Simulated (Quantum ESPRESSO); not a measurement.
## TlBr (Pm-3m): a volume series of phonon spectra

Which modes of TlBr drive its thermal expansion?

Program: Quantum ESPRESSO 7.5. Level of theory: DFT PBE, scalar-relativistic, plane waves, GBRV ultrasoft pseudopotentials. Results are calculated unless marked as measured.

## Step 1: The starting structure

It takes space group Pm-3m (No. 221, cubic). Conventional cell: a = 3.980 Å, b = 3.980 Å, c = 3.980 Å, α = 90.00°, β = 90.00°, γ = 90.00°. Tl has 8 Br at 3.45 Å nearest. Nearest to Br lie 8 Tl at 3.45 Å. Farther neighbours and most contacts between anions are not listed.

## Step 2: Probe on a coarse mesh

A cheap single point shows whether the cell is a metal or an insulator and how far it is from rest; that sets the k-mesh and the occupations of what follows.

probe.in

```
 &control
    calculation='scf',
    prefix='x',
    outdir='./tmp',
    pseudo_dir='./pseudo',
    tprnfor=.true.,
    tstress=.true.,
    verbosity='high',
 /
 &system
    ibrav=0,
    nat=2,
    ntyp=2,
    ecutwfc=40.0,
    ecutrho=240.0,
    occupations='smearing',
    smearing='gaussian',
    degauss=0.01,
 /
 &electrons
    conv_thr=1.0d-07,
    mixing_beta=0.7,
    electron_maxstep=100,
 /
ATOMIC_SPECIES
 Tl    204.3800  Tl.upf
 Br     79.9040  Br.upf
CELL_PARAMETERS angstrom
     3.980000000    0.000000000    0.000000000
     0.000000000    3.980000000    0.000000000
     0.000000000    0.000000000    3.980000000
ATOMIC_POSITIONS crystal
 Tl     0.000000000   0.000000000   0.000000000
 Br     0.500000000   0.500000000   0.500000000
K_POINTS automatic
 4 4 4 0 0 0
```

On the command line:

```
$ OMP_NUM_THREADS=1 mpirun -n 8 pw.x -nk 8 -in probe.in > probe.out
```

Output:

```text
Program PWSCF v.7.5

     This program is part of the open-source Quantum ESPRESSO suite
     for quantum simulation of materials; please cite
         "P. Giannozzi et al., J. Phys.:Condens. Matter 21 395502 (2009);
         "P. Giannozzi et al., J. Phys.:Condens. Matter 29 465901 (2017);
         "P. Giannozzi et al., J. Chem. Phys. 152 154105 (2020);
     in publications or presentations arising from this work. More details at

     Message from routine setup:
     using ibrav=0 with symmetry is DISCOURAGED, use correct ibrav instead

     G-vector sticks info
     --------------------
     sticks:   dense  smooth     PW     G-vecs:    dense   smooth      PW
     Sum        1085     725    221                26745    14531    2517

     Using Slab Decomposition

     bravais-lattice index     =            0
     lattice parameter (alat)  =       7.5211  a.u.
     unit-cell volume          =     425.4473 (a.u.)^3
     number of atoms/cell      =            2
     number of atomic types    =            2
     number of electrons       =        20.00
     number of Kohn-Sham states=           14
     kinetic-energy cutoff     =      40.0000  Ry
     charge density cutoff     =     240.0000  Ry
     scf convergence threshold =      1.0E-07
     mixing beta               =       0.7000
     number of iterations used =            8  plain     mixing
     Exchange-correlation=  SLA  PW   PBX  PBC
                           (   1   4   3   4   0   0   0)

     celldm(1)=   7.521110  celldm(2)=   0.000000  celldm(3)=   0.000000
     celldm(4)=   0.000000  celldm(5)=   0.000000  celldm(6)=   0.000000

     crystal axes: (cart. coord. in units of alat)
               a(1) = (   1.000000   0.000000   0.000000 )
               a(2) = (   0.000000   1.000000   0.000000 )
               a(3) = (   0.000000   0.000000   1.000000 )

     reciprocal axes: (cart. coord. in units 2 pi/alat)
               b(1) = (  1.000000  0.000000  0.000000 )
               b(2) = (  0.000000  1.000000  0.000000 )
               b(3) = (  0.000000  0.000000  1.000000 )

     PseudoPot. # 1 for Tl read from file:
     ./pseudo/Tl.upf
     Pseudo is Ultrasoft + core correction, Zval = 13.0
     Using radial grid of  899 points,  6 beta functions with:
                l(1) =   0
                l(2) =   0
                l(3) =   1
                l(4) =   1
                l(5) =   2
                l(6) =   2
     Q(r) pseudized with  6 coefficients,  rinner =    1.100   1.100   1.100
                                                       1.100   1.100

     PseudoPot. # 2 for Br read from file:
     ./pseudo/Br.upf
     Pseudo is Ultrasoft + core correction, Zval =  7.0
     Using radial grid of  879 points,  6 beta functions with:
                l(1) =   0
                l(2) =   0
                l(3) =   1
                l(4) =   1
                l(5) =   2
                l(6) =   2
     Q(r) pseudized with  8 coefficients,  rinner =    1.100   1.100   1.100
                                                       1.100   1.100

     atomic species   valence    mass     pseudopotential
     Tl               13.00   204.38000     Tl( 1.00)
     Br                7.00    79.90400     Br( 1.00)

     48 Sym. Ops., with inversion, found

                                    s                        frac. trans.

      isym =  1     identity

 cryst.   s( 1) = (     1          0          0      )
                  (     0          1          0      )
                  (     0          0          1      )

 cart.    s( 1) = (  1.0000000  0.0000000  0.0000000 )
                  (  0.0000000  1.0000000  0.0000000 )
                  (  0.0000000  0.0000000  1.0000000 )

      isym =  2     180 deg rotation - cart. axis [0,0,1]

 cryst.   s( 2) = (    -1          0          0      )
                  (     0         -1          0      )
                  (     0          0          1      )

 cart.    s( 2) = ( -1.0000000  0.0000000  0.0000000 )
                  (  0.0000000 -1.0000000  0.0000000 )
                  (  0.0000000  0.0000000  1.0000000 )

      isym =  3     180 deg rotation - cart. axis [0,1,0]

 cryst.   s( 3) = (    -1          0          0      )
                  (     0          1          0      )
                  (     0          0         -1      )

 cart.    s( 3) = ( -1.0000000  0.0000000  0.0000000 )
                  (  0.0000000  1.0000000  0.0000000 )
                  (  0.0000000  0.0000000 -1.0000000 )

      isym =  4     180 deg rotation - cart. axis [1,0,0]

 cryst.   s( 4) = (     1          0          0      )
                  (     0         -1          0      )
                  (     0          0         -1      )

 cart.    s( 4) = (  1.0000000  0.0000000  0.0000000 )
                  (  0.0000000 -1.0000000  0.0000000 )
                  (  0.0000000  0.0000000 -1.0000000 )

      isym =  5     180 deg rotation - cart. axis [1,1,0]

 cryst.   s( 5) = (     0          1          0      )
[...]
cart.    s( 5) = (  0.0000000  1.0000000  0.0000000 )
[...]
isym =  6     180 deg rotation - cart. axis [1,-1,0]

 cryst.   s( 6) = (     0         -1          0      )
[...]
cart.    s( 6) = (  0.0000000 -1.0000000  0.0000000 )
[...]
isym =  7      90 deg rotation - cart. axis [0,0,-1]

 cryst.   s( 7) = (     0         -1          0      )
[...]
cart.    s( 7) = (  0.0000000  1.0000000  0.0000000 )
[...]
isym =  8      90 deg rotation - cart. axis [0,0,1]

 cryst.   s( 8) = (     0          1          0      )
[...]
cart.    s( 8) = (  0.0000000 -1.0000000  0.0000000 )
[...]
isym =  9     180 deg rotation - cart. axis [1,0,1]

 cryst.   s( 9) = (     0          0          1      )
[...]
cart.    s( 9) = (  0.0000000  0.0000000  1.0000000 )
[...]
isym = 10     180 deg rotation - cart. axis [-1,0,1]

 cryst.   s(10) = (     0          0         -1      )
[...]
cart.    s(10) = (  0.0000000  0.0000000 -1.0000000 )
[...]
isym = 11      90 deg rotation - cart. axis [0,1,0]

 cryst.   s(11) = (     0          0         -1      )
[...]
cart.    s(11) = (  0.0000000  0.0000000  1.0000000 )
[...]
isym = 12      90 deg rotation - cart. axis [0,-1,0]

 cryst.   s(12) = (     0          0          1      )
[...]
k = 0.0000 0.0000 0.2500 (  1815 PWs)   bands (ev):

    -8.3153  -4.8151  -4.7550  -4.6735  -4.6735  -4.6406   0.1840   4.2361
     4.2361   4.3782   9.3739  11.7764  11.7764  12.6971

     occupation numbers
     1.0000   1.0000   1.0000   1.0000   1.0000   1.0000   1.0000   1.0000
     1.0000   1.0000   0.0000   0.0000   0.0000   0.0000

          k = 0.0000 0.0000-0.5000 (  1840 PWs)   bands (ev):

    -8.1928  -4.8106  -4.7039  -4.7039  -4.6931  -4.6380  -0.2469   4.5017
     4.5017   5.2952   7.1517  11.0554  11.0554  13.3130

     occupation numbers
     1.0000   1.0000   1.0000   1.0000   1.0000   1.0000   1.0000   1.0000
     1.0000   1.0000   0.0000   0.0000   0.0000   0.0000

          k = 0.0000 0.2500 0.2500 (  1835 PWs)   bands (ev):

    -8.2278  -4.7828  -4.7128  -4.6781  -4.6711  -4.6650   0.3003   3.1163
     4.3844   4.9292   8.9166  10.7394  11.7817  13.9476

     occupation numbers
     1.0000   1.0000   1.0000   1.0000   1.0000   1.0000   1.0000   1.0000
     1.0000   1.0000   0.0000   0.0000   0.0000   0.0000

          k = 0.0000 0.2500-0.5000 (  1838 PWs)   bands (ev):

    -8.1366  -4.7702  -4.6952  -4.6783  -4.6627  -4.6510   0.2906   3.2028
     4.1749   4.5423   8.6926  10.4063  11.6792  13.9736

     occupation numbers
     1.0000   1.0000   1.0000   1.0000   1.0000   1.0000   1.0000   1.0000
     1.0000   1.0000   0.0000   0.0000   0.0000   0.0000

          k = 0.0000-0.5000-0.5000 (  1772 PWs)   bands (ev):

    -8.0794  -4.7472  -4.6857  -4.6857  -4.6462  -4.5907   1.5334   2.3709
     2.3709   4.5842  10.1650  10.1650  12.6749  13.0042

     occupation numbers
     1.0000   1.0000   1.0000   1.0000   1.0000   1.0000   1.0000   1.0000
     1.0000   1.0000   0.0000   0.0000   0.0000   0.0000

          k = 0.2500 0.2500 0.2500 (  1824 PWs)   bands (ev):

    -8.1475  -4.7127  -4.7127  -4.6984  -4.6984  -4.6549   0.5577   3.4566
     3.4566   4.7212   9.7451   9.7451  10.2034  15.2953

     occupation numbers
     1.0000   1.0000   1.0000   1.0000   1.0000   1.0000   1.0000   1.0000
     1.0000   1.0000   0.0000   0.0000   0.0000   0.0000

          k = 0.2500 0.2500-0.5000 (  1800 PWs)   bands (ev):

    -8.0639  -4.7397  -4.7037  -4.6985  -4.6665  -4.6344   0.8166   3.2322
     3.8740   3.8992   8.7760   8.9351  11.1202  15.0744

     occupation numbers
     1.0000   1.0000   1.0000   1.0000   1.0000   1.0000   1.0000   1.0000
     1.0000   1.0000   0.0000   0.0000   0.0000   0.0000

          k = 0.2500-0.5000-0.5000 (  1800 PWs)   bands (ev):

    -7.9885  -4.7326  -4.7326  -4.7088  -4.6680  -4.5902   1.9382   2.8055
     2.8055   3.9209   8.7122   8.7122   9.4200  15.0123

     occupation numbers
     1.0000   1.0000   1.0000   1.0000   1.0000   1.0000   1.0000   1.0000
     1.0000   1.0000   0.0000   0.0000   0.0000   0.0000

          k =-0.5000-0.5000-0.5000 (  1856 PWs)   bands (ev):

    -7.8916  -4.7786  -4.7786  -4.7786  -4.5893  -4.5893   2.5252   3.3849
     3.3849   3.3849   7.4344   7.4344   7.4344  18.1272

     occupation numbers
     1.0000   1.0000   1.0000   1.0000   1.0000   1.0000   1.0000   1.0000
     1.0000   1.0000   0.0000   0.0000   0.0000   0.0000

     the Fermi energy is     6.2210 ev

!    total energy              =    -191.93251264 Ry
     estimated scf accuracy    <       0.00000001 Ry
     smearing contrib. (-TS)   =      -0.00000000 Ry
     internal energy E=F+TS    =    -191.93251264 Ry

     The total energy is F=E-TS. E is the sum of the following terms:
     one-electron contribution =     -30.65435895 Ry
     hartree contribution      =      28.57740724 Ry
     xc contribution           =     -88.21056442 Ry
     ewald contribution        =    -101.64499651 Ry

     convergence has been achieved in   7 iterations

     negative rho (up, down):  5.072E-02 0.000E+00

     Forces acting on atoms (cartesian axes, Ry/au):

     atom    1 type  1   force =     0.00000000    0.00000000    0.00000000
     atom    2 type  2   force =     0.00000000    0.00000000    0.00000000
     The non-local contrib.  to forces
     atom    1 type  1   force =     0.00000000    0.00000000    0.00000000
     atom    2 type  2   force =     0.00000000    0.00000000    0.00000000
     The ionic contribution  to forces
     atom    1 type  1   force =    -0.00000000   -0.00000000   -0.00000000
     atom    2 type  2   force =     0.00000000    0.00000000    0.00000000
     The local contribution  to forces
     atom    1 type  1   force =    -0.00000000   -0.00000000    0.00000000
     atom    2 type  2   force =     0.00000000    0.00000000    0.00000000
     The core correction contribution to forces
     atom    1 type  1   force =    -0.00000000   -0.00000000    0.00000000
     atom    2 type  2   force =    -0.00000000    0.00000000    0.00000000
     The Hubbard contrib.    to forces
     atom    1 type  1   force =     0.00000000    0.00000000    0.00000000
     atom    2 type  2   force =     0.00000000    0.00000000    0.00000000
     The SCF correction term to forces
     atom    1 type  1   force =     0.00000000    0.00000000    0.00000000
     atom    2 type  2   force =    -0.00000000   -0.00000000    0.00000000

     Total force =     0.000000     Total SCF correction =     0.000000

     Computing stress (Cartesian axis) and pressure

     negative rho (up, down):  5.072E-02 0.000E+00
          total   stress  (Ry/bohr**3)                   (kbar)     P=        5.18
   0.00003523   0.00000000   0.00000000            5.18        0.00        0.00
   0.00000000   0.00003523   0.00000000            0.00        5.18        0.00
   0.00000000   0.00000000   0.00003523            0.00        0.00        5.18

     kinetic stress (kbar)   4987.78      0.00      0.00
                                0.00   4987.78      0.00
                                0.00      0.00   4987.78

     local   stress (kbar)   3623.98     -0.00     -0.00
                               -0.00   3623.98     -0.00
                               -0.00     -0.00   3623.98

     nonloc. stress (kbar)   3614.39      0.00      0.00
                                0.00   3614.39      0.00
                                0.00      0.00   3614.39

     hartree stress (kbar)   3293.70      0.00      0.00
                                0.00   3293.70      0.00
                                0.00      0.00   3293.70

     exc-cor stress (kbar)  20036.47     -0.00     -0.00
                               -0.00  20036.47     -0.00
                               -0.00     -0.00  20036.47

     corecor stress (kbar) -23836.02     -0.00     -0.00
                               -0.00 -23836.02      0.00
                               -0.00      0.00 -23836.02

     ewald   stress (kbar) -11715.12     -0.00     -0.00
                               -0.00 -11715.12     -0.00
                               -0.00     -0.00 -11715.12

     hubbard stress (kbar)      0.00      0.00      0.00
                                0.00      0.00      0.00
                                0.00      0.00      0.00

     DFT-D   stress (kbar)      0.00      0.00      0.00
[...]
XDM     stress (kbar)      0.00      0.00      0.00
[...]
dft-nl  stress (kbar)      0.00      0.00      0.00
                                0.00      0.00      0.00
                                0.00      0.00      0.00

     TS-vdW  stress (kbar)      0.00      0.00      0.00
                                0.00      0.00      0.00
                                0.00      0.00      0.00

     MDB     stress (kbar)      0.00      0.00      0.00
                                0.00      0.00      0.00
                                0.00      0.00      0.00

     3D-RISM stress (kbar)      0.00      0.00      0.00
                                0.00      0.00      0.00
                                0.00      0.00      0.00

     Writing all to output data dir ./tmp/x.save/ :
     XML data file, charge density, pseudopotentials, collected wavefunctions

   JOB DONE.
```

Wall time 3.4 s (8 MPI ranks of Intel Xeon at 2.70GHz, shared host).

A gap read on the k-mesh alone can miss the band edges.

This step gave:

```
volume per atom   : 31.52 Å³
pressure          : 0.518 GPa
gap on the k-mesh : 1.856 eV
```

The start is under 0.52 GPa at this level and looks like an insulator or semiconductor on this mesh.

[end of part 1 of 8]

[Logs are printed without paths, hosts, clocks, repeated set-up lines and the standing remarks that a program may print on its own settings, such as how far it seeks lower states.]

[Hosts, paths, dates, database ids (printed as entryN), source tags and the programs' standing remarks are cut or masked in the printed files.]

[A step with changed settings may run another functional than the one named; its input shows which.]

[Of the runs on displaced cells, only some may be shown.]
